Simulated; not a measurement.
## ThSO (P4/nmm): the host for defect calculations

Aim: the runs on the perfect crystal ThSO (P4/nmm) that a defect calculation needs first.

Program: an electronic-structure code. Level of theory: plane-wave PAW DFT, r2SCAN; relaxation of the host's cell and atoms, in the first sound run; inputs show where later runs differ. Results are calculated unless marked as measured.

This is a report of a sequence of runs, with most program output left out.

**1. The structure**

It takes space group P4/nmm (No. 129, tetragonal). Conventional cell: a = 3.974 Å, b = 3.974 Å, c = 6.776 Å, α = 90.00°, β = 90.00°, γ = 90.00°. Nearest to Th lie 4 O at 2.40 Å and 6 S at 2.98 to 3.80 Å. Nearest to S lie 6 Th at 2.98 to 3.80 Å. Nearest to O lie 4 Th at 2.40 Å. Farther neighbours and most contacts between anions are not listed.

**2. Host cell relaxation**

Lattice and positions are set free, within the symmetry that the program keeps.

Contents of cell/input.yaml:

```yaml
crystal:
  lattice:
    - [3.9742156, 0.0, 0.0]
    - [0.0, 3.9742156, 0.0]
    - [0.0, 0.0, 6.7758634]
  atoms:
    - { symbol: Th, position: [0.5, 0.0, 0.80033617] }
    - { symbol: Th, position: [0.0, 0.5, 0.19966383] }
    - { symbol: S, position: [0.0, 0.5, 0.63935519] }
    - { symbol: S, position: [0.5, 0.0, 0.36064481] }
    - { symbol: O, position: [0.0, 0.0, 0.0] }
    - { symbol: O, position: [0.5, 0.5, 0.0] }
basis:
  ecutwfc: 500
  xc_grid: 2
hamiltonian:
  xc: r2scan
kpoints:
  mp_grid: { grid: [7, 7, 4] }
scf:
  occupations: { method: fixed }
  max_iter: 100
relax:
  f_tol: 0.005
  max_steps: 60
  cell: {}
output:
  forces: true
  stress: true
checkpoint:
  write: "../cell.run"
  compress: false
  write_wavefunctions: false
  write_every: 100000
```

Started as:

```sh
$ dft run input.yaml --threads 4 --pin off --max-ram 7536MiB --backend cpu --events-out ev --progress --plain --runs-dir out
```

Run time: 15 s. Hardware: 4 threads of Arm Neoverse V1, shared host; peak memory 0.56 GiB; 58 s of CPU time.

Little changed from the start: no atom moved by 0.005 Å and no cell edge by 0.1 %.

Numbers from this step:

- pressure: -0.001520 GPa

**3. Primitive cell on a dense mesh**

A dense mesh gives the host's converged energy, against which the supercell's sampling is tested.

This step: plane-wave PAW DFT, r2SCAN; single point of the host's primitive cell on a dense mesh.

Contents of dense/input.yaml:

```yaml
crystal:
  lattice:
    - [3.9768874595, 0.0, 0.0]
    - [0.0, 3.9768874595, 0.0]
    - [0.0, 0.0, 6.7722247368]
  atoms:
    - { symbol: Th, position: [0.5, 0.0, 0.8005300014] }
    - { symbol: Th, position: [0.0, 0.5, 0.1994699986] }
    - { symbol: S, position: [0.0, 0.5, 0.6393221297] }
    - { symbol: S, position: [0.5, 0.0, 0.3606778703] }
    - { symbol: O, position: [0.0, 0.0, 0.0] }
    - { symbol: O, position: [0.5, 0.5, 0.0] }
basis:
  ecutwfc: 500
  xc_grid: 2
hamiltonian:
  xc: r2scan
kpoints:
  mp_grid: { grid: [7, 7, 4] }
scf:
  occupations: { method: fermi_dirac, width: 0.01 }
  max_iter: 80
```

It took 3.1 s on 4 threads; peak memory 0.53 GiB; 12 s of CPU time.

**4. Self-consistent run**

This step: plane-wave PAW DFT, r2SCAN; single point of the defect-free supercell, a test of its k-points.

System of this step: ThSO (P4/nmm). The cell holds 48 atoms: 16 Th, 16 S and 16 O. Cell: a = 7.954 Å, b = 7.954 Å, c = 13.544 Å, α = 90.0°, β = 90.0°, γ = 90.0°.

Contents of pristine.sampling/input.yaml:

```yaml
crystal:
  lattice:
    - [7.9537749189, 0.0, 0.0]
    - [0.0, 7.9537749189, 0.0]
    - [0.0, 0.0, 13.5444494736]
  atoms:
    - { symbol: Th, position: [0.25, 0.0, 0.4002650007] }
    - { symbol: Th, position: [0.0, 0.25, 0.0997349993] }
    - { symbol: S, position: [0.0, 0.25, 0.3196610648] }
    - { symbol: S, position: [0.25, 0.0, 0.1803389352] }
    - { symbol: O, position: [0.0, 0.0, 0.0] }
    - { symbol: O, position: [0.25, 0.25, 0.0] }
    - { symbol: Th, position: [0.25, 0.0, 0.9002650007] }
    - { symbol: Th, position: [0.0, 0.25, 0.5997349993] }
[... 36 atom lines left out ...]
    - { symbol: S, position: [0.5, 0.75, 0.8196610648] }
    - { symbol: S, position: [0.75, 0.5, 0.6803389352] }
    - { symbol: O, position: [0.5, 0.5, 0.5] }
    - { symbol: O, position: [0.75, 0.75, 0.5] }
basis:
  ecutwfc: 500
  xc_grid: 2
hamiltonian:
  xc: r2scan
kpoints:
  mp_grid: { grid: [1, 1, 1] }
scf:
  occupations: { method: fermi_dirac, width: 0.01 }
  max_iter: 80
```

Run time: 7 s. Hardware: 4 threads; peak memory 1.3 GiB; 26 s of CPU time.

This step gave:

* energy over dense mesh: 0.04118 eV/atom

**5. Defect free supercell relaxed from its symmetric sites**

This cell, the one that will hold the defects, is built from the relaxed host. Its coarser k-points can move the atoms a little, so it is relaxed from the symmetric sites, as the reference for the test of stability.

This step: plane-wave PAW DFT, r2SCAN; relaxation of the defect-free supercell from its symmetric sites.

pristine.symmetric/input.yaml, as its differences from pristine.sampling/input.yaml of step 4:

```diff
@@ -64 +64,12 @@
   max_iter: 80
+output:
+  forces: true
+relax:
+  f_tol: 0.01
+  max_steps: 60
+  escape_saddle: false
+checkpoint:
+  write: "../pristine.symmetric.run"
+  compress: false
+  write_wavefunctions: false
+  write_every: 100000
```

The job ended after 32 s (4 threads; peak memory 1.3 GiB).

Relaxation path:

| step | energy less that of the first step (eV) | largest force component (eV/Å) |
| --- | --- | --- |
| 1 | 0.0000 | 0.0607 |
| 2 | 0.0075 | 0.1110 |
| 3 | -0.0035 | 0.0292 |
| 4 | -0.0037 | 0.0183 |
| 5 | -0.0038 | 0.0001 |

Relaxation step 2 was tried and not accepted.

Forces are held to the 128 operations that the run works with; a distortion that breaks them can't arise in this run.

**6. Defect free supercell relaxed from displaced atoms**

This step: plane-wave PAW DFT, r2SCAN; relaxation of the defect-free supercell from random displacements, a test of the host's stability.

pristine.rattled/input.yaml, as its differences from pristine.symmetric/input.yaml of step 5:

```diff
@@ -68,6 +68,6 @@
   f_tol: 0.01
-  max_steps: 60
-  escape_saddle: false
+  max_steps: 120
+  random_displacement: { amplitude: 0.08, seed: 7237 }
 checkpoint:
-  write: "../pristine.symmetric.run"
+  write: "../pristine.rattled.run"
   compress: false
```

Wall time 46 s (4 threads); peak memory 1.3 GiB; 3 min of CPU time.

Relaxation path:

| step | energy less that of the first step (eV) | largest force component (eV/Å) |
| --- | --- | --- |
| 1 | 0.0000 | 1.6964 |
| 2 | 0.8373 | 2.8376 |
| 3 | -1.4110 | 0.1385 |
| 4 | -1.4230 | 0.0124 |
| 5 | -1.4231 | 0.0030 |

Relaxation step 2 was tried and not accepted.

The relaxation ends 30 meV an atom lower than the displaced start, with a largest force component of 0.0030 eV/Å.

**7. What came out**

```json
{
 "primitive cell vectors, lengths": "3.977, 3.977, 6.772 Å",
 "supercell relaxed in its symmetry less the displaced and relaxed one": "0.000 eV",
 "energy an atom at the zone centre alone less that on the dense mesh": "0.041 eV"
}
```

**Reading.** Step 5: First to last step the energy falls by 0.004 eV; the largest move, 0.007 Å, is that of S4 and 15 other atoms alike. Step 6: The energy fell by 1.423 eV from the randomly displaced start; against the sites as typed, S15 ends farthest off, by 0.01 Å, once the mean shift is taken out. The displaced cell ends within 0.01 eV of the symmetric one relaxed in its symmetry, so no lower structure shows in this supercell. All at zero temperature.

[Logs are printed without paths, hosts, clocks, repeated set-up lines and the standing remarks that a program may print on its own settings, such as how far it seeks lower states.]

[Hosts, paths, dates, database ids (printed as entryN), source tags and the programs' standing remarks are cut or masked in the printed files.]

[Runs of the host that timed out are not shown.]

[For some hosts the program warned that the k-mesh of the response run may be too coarse for force constants and the static dielectric constant; such warnings are not always shown.]

[The program warned that the k-mesh of a response run behind this text may be too coarse: force constants, and the static dielectric constant and all else formed from them, are not shown converged.]
